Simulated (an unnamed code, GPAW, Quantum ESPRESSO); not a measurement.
# Bands by layer and vacuum level of monolayer TlBr

How far below the vacuum do the levels of monolayer TlBr lie, and where along the normal do they sit? Spin–orbit coupling is left out of the bands unless a step names it.

Method: DFT, LDA, plane-wave PAW, default files, scalar-relativistic, in the first sound run; inputs show where later runs differ, in the unnamed code, Quantum ESPRESSO 7.5 and GPAW 26.7.0.

### Step 1. Set-up

It takes space group Cmcm (No. 63, orthorhombic). Conventional cell: a = 4.420 Å, b = 12.445 Å, c = 4.972 Å, α = 90.00°, β = 90.00°, γ = 90.00°. Nearest to Tl lie 5 Br at 3.14 to 3.34 Å. Br has 5 Tl at 3.14 to 3.34 Å nearest. Farther neighbours and most contacts between anions are not listed.

As a file:

```cif
data_structure
_symmetry_space_group_name_H-M 'Cmcm'
_symmetry_Int_Tables_number 63
_cell_length_a 4.4195
_cell_length_b 12.4445
_cell_length_c 4.9718
_cell_angle_alpha 90.000
_cell_angle_beta 90.000
_cell_angle_gamma 90.000
_cell_volume 273.44
loop_
_atom_site_label
_atom_site_type_symbol
_atom_site_symmetry_multiplicity
_atom_site_Wyckoff_symbol
_atom_site_fract_x
_atom_site_fract_y
_atom_site_fract_z
_atom_site_occupancy
Tl1 Tl 4 c 0.50000 0.88893 0.25000 1
Br1 Br 4 c 0.00000 0.86326 0.75000 1
```

### Step 2. The crystal that the slab is cut from

The crystal itself, as given and without relaxation, is the reference for what the surface changes.

Input file input.yaml:

```yaml
crystal:
  lattice:
    - [2.2097536695, -6.2222708063, 0.0]
    - [2.2097536695, 6.2222708063, 0.0]
    - [0.0, 0.0, 4.97175822]
  atoms:
    - { symbol: Tl, position: [0.61106565, 0.38893435, 0.25] }
    - { symbol: Tl, position: [0.38893435, 0.61106565, 0.75] }
    - { symbol: Br, position: [0.136743, 0.863257, 0.75] }
    - { symbol: Br, position: [0.863257, 0.136743, 0.25] }
kpoints:
  mp_grid: { grid: [8, 8, 6] }
scf:
  occupations: { method: fermi_dirac, width: 0.02 }
  n_extra_bands: 12
hamiltonian:
  xc: lda
  pseudopotentials: { kind: paw }
output:
  forces: true
  stress: true
  efg: { contact_densities: true }
  dos:
    projected: true
    de: 0.05
    e_range: [-30, 12]
    nscf_kmesh: { grid: [10, 10, 8] }
```

Run with:

```bash
$ dft run input.yaml --threads 8 --pin off --max-ram 14336MiB --backend cpu --events-out ev --progress --plain --runs-dir out
```

Numbers of over 12 decimals in the logs are rounded to 6 here.

The program printed:

```text
scf.n_extra_bands = 12 over 20 filled bands (N_el = 40.0): the run solves 32 bands
Tl: output.efg is read without spin–orbit coupling, which moves field gradients at and beside such atoms by some per cent and up to a factor of two; PAW files take it under magnetization.noncollinear and magnetization.spin_orbit
Engine: dft, aarch64-unknown-linux-gnu
Pseudopotentials: kind: paw
Pseudopotential: Tl, paw, valence charge 13, recommended cutoff 420 eV (normal), Tl.paw
Pseudopotential: Br, paw, valence charge 7, recommended cutoff 420 eV (normal), Br.paw
Functional definition: SPW92
  exchange = slater_x
  correlation = pw_c
Crystal: 4 atoms, lattice volume = 136.720 Å³
Basis set: ecut = 420 eV, 2651 PW (Γ)
Bands: 32, of which v1, the nominal top of the filled ones, is band 20 counted from 1 (19 counted from 0)
Symmetry: 8 space group operations
Space group: Cmcm (ITA 63), of the structure as read, at distance tolerance 5.2e-5 Å
k-points: 84 of 384
Non-local potential: Tl, projectors of the file, l = 0: 2, l = 1: 2, l = 2: 2, l = 3: 1
Non-local potential: Br, projectors of the file, l = 0: 2, l = 1: 2, l = 2: 2
PAW form: soft (Blöchl's): semilocal exchange-correlation on the pseudo side does not see the compensation charge
PAW frozen core: Tl, regenerated for the run's functional, and the local potential with it (the file was generated under x = pbe(κ = 0.804, μ = 0.219515), c = pbe(β = 0.066725))
PAW frozen core: Br, regenerated for the run's functional, and the local potential with it (the file was generated under x = pbe(κ = 0.804, μ = 0.219515), c = pbe(β = 0.066725))
PAW one-centre angular grid: Tl, 590 points (default); XC on 64 Gauss nodes
PAW one-centre angular grid: Br, 110 points (default); XC on 64 Gauss nodes
Initial density: superposition of atomic densities (neutral atoms: chi_scale 0, normalization atom), corrected by the library's trained network
Initial wavefunctions: pseudopotential atomic-orbital guess
Functional: x = slater, c = lda
SCF iter   1: F=—  HF=-27683.720618 eV  |F-HF|=—  |Δ(HF+E_count)|=         —  Δρ=4.27e-3  dr2=3.03e-2  ethr=1.77e-3  ⟨swp⟩=7.7  Hψ=13647  notcnv=0  defer=85
preconditioner: auto → Resta (q_TF=auto, 2.223 Å⁻¹)  ε∞=3.0  [insulator: Δε(μ)=2.142 eV  Ē_g=14.327 eV  σ=0.020 eV  W_gap=1.00  n_scr=26 (ndim 8)  ℏωp=20.1 eV  f_vac=0.019  D(μ)=0.00/eV (n_scr^D=0)  ε∞_Penn≈3.0]
SCF iter   2: F=—  HF=-27683.709047 eV  |F-HF|=—  |Δ(HF+E_count)|=   1.16e-2  Δρ=2.02e-3  dr2=5.20e-3  ethr=7.57e-5  ⟨swp⟩=2.5  Hψ=5398  notcnv=0  defer=443
SCF iter   3: F=—  HF=-27683.707580 eV  |F-HF|=—  |Δ(HF+E_count)|=   1.47e-3  Δρ=5.45e-4  dr2=4.83e-4  ethr=1.30e-5  ⟨swp⟩=2.3  Hψ=3570  notcnv=0  defer=447
SCF iter   4: F=—  HF=-27683.707492 eV  |F-HF|=—  |Δ(HF+E_count)|=   8.75e-5  Δρ=1.21e-4  dr2=2.05e-5  ethr=1.21e-6  ⟨swp⟩=2.5  Hψ=3728  notcnv=0  defer=447
SCF iter   5: F=—  HF=-27683.707489 eV  |F-HF|=—  |Δ(HF+E_count)|=   3.98e-6  Δρ=3.06e-5  dr2=8.31e-7  ethr=5.12e-8  ⟨swp⟩=2.1  Hψ=3904  notcnv=0  defer=447
SCF iter   6: F=-27683.707489 eV  HF=-27683.707489 eV  |F-HF|=1.78e-8  |Δ(HF+E_count)|=   8.03e-7  Δρ=5.37e-6  dr2=5.11e-8  ethr=2.50e-10  ⟨swp⟩=11.5  Hψ=14885  notcnv=0
SCF 1 converged in 6 iterations: F = -27683.707489 eV  dr2 = 5.11e-8
  greatest PAW one-centre occupation: 0.966 electrons in one spin orbital (limit 2), on the Tl atom at site 1 (counted from 0), in its partial waves of l = 2
NSCF: frozen V_eff on 155 k-points
SCF converged after 6 iterations
Free energy (F): -27683.707489 eV
Harris-Foulkes:  -27683.707489 eV  (|F-HF|=1.78e-8)
Internal energy: -27683.707489 eV  (E = F + TS)
E sigma→0 (E₀):  -27683.707489 eV
Fermi energy:    4.898711 eV
--- Per-component energies (eV) ---
  E_band       = -129.273444
  E_kinetic    = 928.258570
  E_local      = -2623.509675  (includes V_loc(G=0)·N_el)
  E_nonlocal   = 787.288817
  E_hartree    = 920.270085
  E_xc         = -978.848986
  E_vxc        = -493.613828  (∫ρ·V_xc dr)
  E_paw        = -24053.957080  (= ΣΔE_a)
  E_vpaw       = -568.243844  (= ΣTr[D̂ρ^β])
  E_aug_tail   = 0.000063  (compensation charges beyond the density's cutoff)
  E_ewald      = -2663.339185
  E_core_change = 0.129901  (= ΣΔE_core)
  E_smearing   = -0.000000  (= −TS)
  E_closure    = -0.000000  (closes the sum)
  Σ components = -27683.707489   (vs F -27683.707489, Δ=0.00e0)
--- Forces (eV/Å), atoms counted from 1 ---
  atom   1  Tl    -0.00000000    -0.09873080    -0.00000000
  atom   2  Tl     0.00000000     0.09873080     0.00000000
  atom   3  Br    -0.00000000    -0.02486253    -0.00000000
  atom   4  Br     0.00000000     0.02486253     0.00000000
  max |Σ_I F_I| component: 3.47e-18 eV/Å
--- Stress (GPa, compression-positive) ---
       -2.547315      -0.000000       0.000000
       -0.000000      -2.594167      -0.000000
        0.000000      -0.000000      -2.854882
  P = ⅓ Tr σ = -2.6655 GPa (-26.655 kbar)
--- PAW observables at the nuclei: V_zz in 10²¹ V/m², potentials from the cell's mean, atoms counted from 1 ---
  atom   1  Tl V_zz =    +3.341350   η = 0.5312   by run symmetry: allowed
            electrostatic potential = -17128.875020 V   contact ρ = 15225555.812825 e/Å³
  atom   2  Tl V_zz =    +3.341350   η = 0.5312   by run symmetry: allowed
            electrostatic potential = -17128.875020 V   contact ρ = 15225555.812825 e/Å³
  atom   3  Br V_zz =    +1.257243   η = 0.7493   by run symmetry: allowed
            electrostatic potential = -4908.642701 V   contact ρ = 291868.171463 e/Å³
  atom   4  Br V_zz =    +1.257243   η = 0.7493   by run symmetry: allowed
            electrostatic potential = -4908.642701 V   contact ρ = 291868.171463 e/Å³
--- Band table (eV; the first three rows and the last of 84) ---
  k-point 0: bands = [... 16 lower, 2.4552, 2.5123, 2.5578, 2.9772, 8.4735, 9.0417, 9.4256, 9.7824, ... 8 higher]
  k-point 1: bands = [... 16 lower, 2.5316, 2.6270, 2.7878, 2.9694, 8.1092, 8.5771, 9.1286, 9.4931, ... 8 higher]
  k-point 2: bands = [... 16 lower, 2.7026, 2.7668, 3.3570, 3.3952, 7.1530, 7.9246, 8.6438, 8.9709, ... 8 higher]
  k-point 83: bands = [... 16 lower, 2.8777, 2.8777, 3.7957, 3.7957, 6.0598, 6.0598, 8.9078, 8.9078, ... 8 higher]
```

The job ended after 11 s (8 threads of Arm Neoverse N1, shared host; peak memory 0.74 GiB).

In the SCF lines HF is the Harris–Foulkes energy and dr2 the Hartree energy of the density residual, in eV; the loop may stop once dr2 is under the threshold and the program's other checks hold. Hψ counts applications of the Hamiltonian.

Numbers from this step:

```
free energy                                    : -27683.7075 eV
Fermi energy                                   : 4.899 eV
symmetry operations                            : 8
pressure                                       : -2.665 GPa
gap on the k-mesh                              : 2.197 eV
zero of energy                                 : valence-band maximum
share of occupied states in no projected shell : 0.0013 of the occupied states in the window
```

Recipe: projected DOS times atomic cross section and asymmetry factor (unpolarised light, 54.7° from the beam), occupied states only, Fermi edge at 20 K, a Lorentzian width of 0.2 eV growing by 0.08 eV per eV of binding energy, and a resolution of 0.15 eV. Curves are cut 10 eV under the photon energy, above any shell that the free atom's threshold puts out of reach, or at the lower edge of the window: 8.7 eV at 21.2 eV, 15.1 eV at 40.8 eV, 15.1 eV at 900 eV, 15.1 eV at 1486.7 eV and 15.1 eV at 5414.7 eV. Matrix elements of the solid and inelastic losses aren't modelled, nor non-dipole terms, which matter above 3 keV.

Share of each shell in the spectrum's area (%), by photon energy:

```
shell  21.2 eV  40.8 eV  900 eV  1486.7 eV  5414.7 eV
Tl 6s      2.2      0.1     1.9        1.9        4.0
Tl 6p      2.6      0.2     0.4        0.4        0.9
Tl 5d      0.0     97.2    77.0       80.4       79.3
Br 4s      0.0      0.2     6.2        5.7        8.0
Br 4p     95.2      2.2    14.4       11.5        7.9
```

(Continued in part 2 of 9.)

[Logs are printed without paths, hosts, clocks, repeated set-up lines and the standing remarks that a program may print on its own settings, such as how far it seeks lower states.]

[Hosts, paths, dates, database ids (printed as entryN), source tags and the programs' standing remarks are cut or masked in the printed files.]

[Maps of the electrostatic potential energy from the unnamed code leave out the sawtooth potential of an applied field or a dipole correction, so their vacuum need not be flat; work functions include it.]
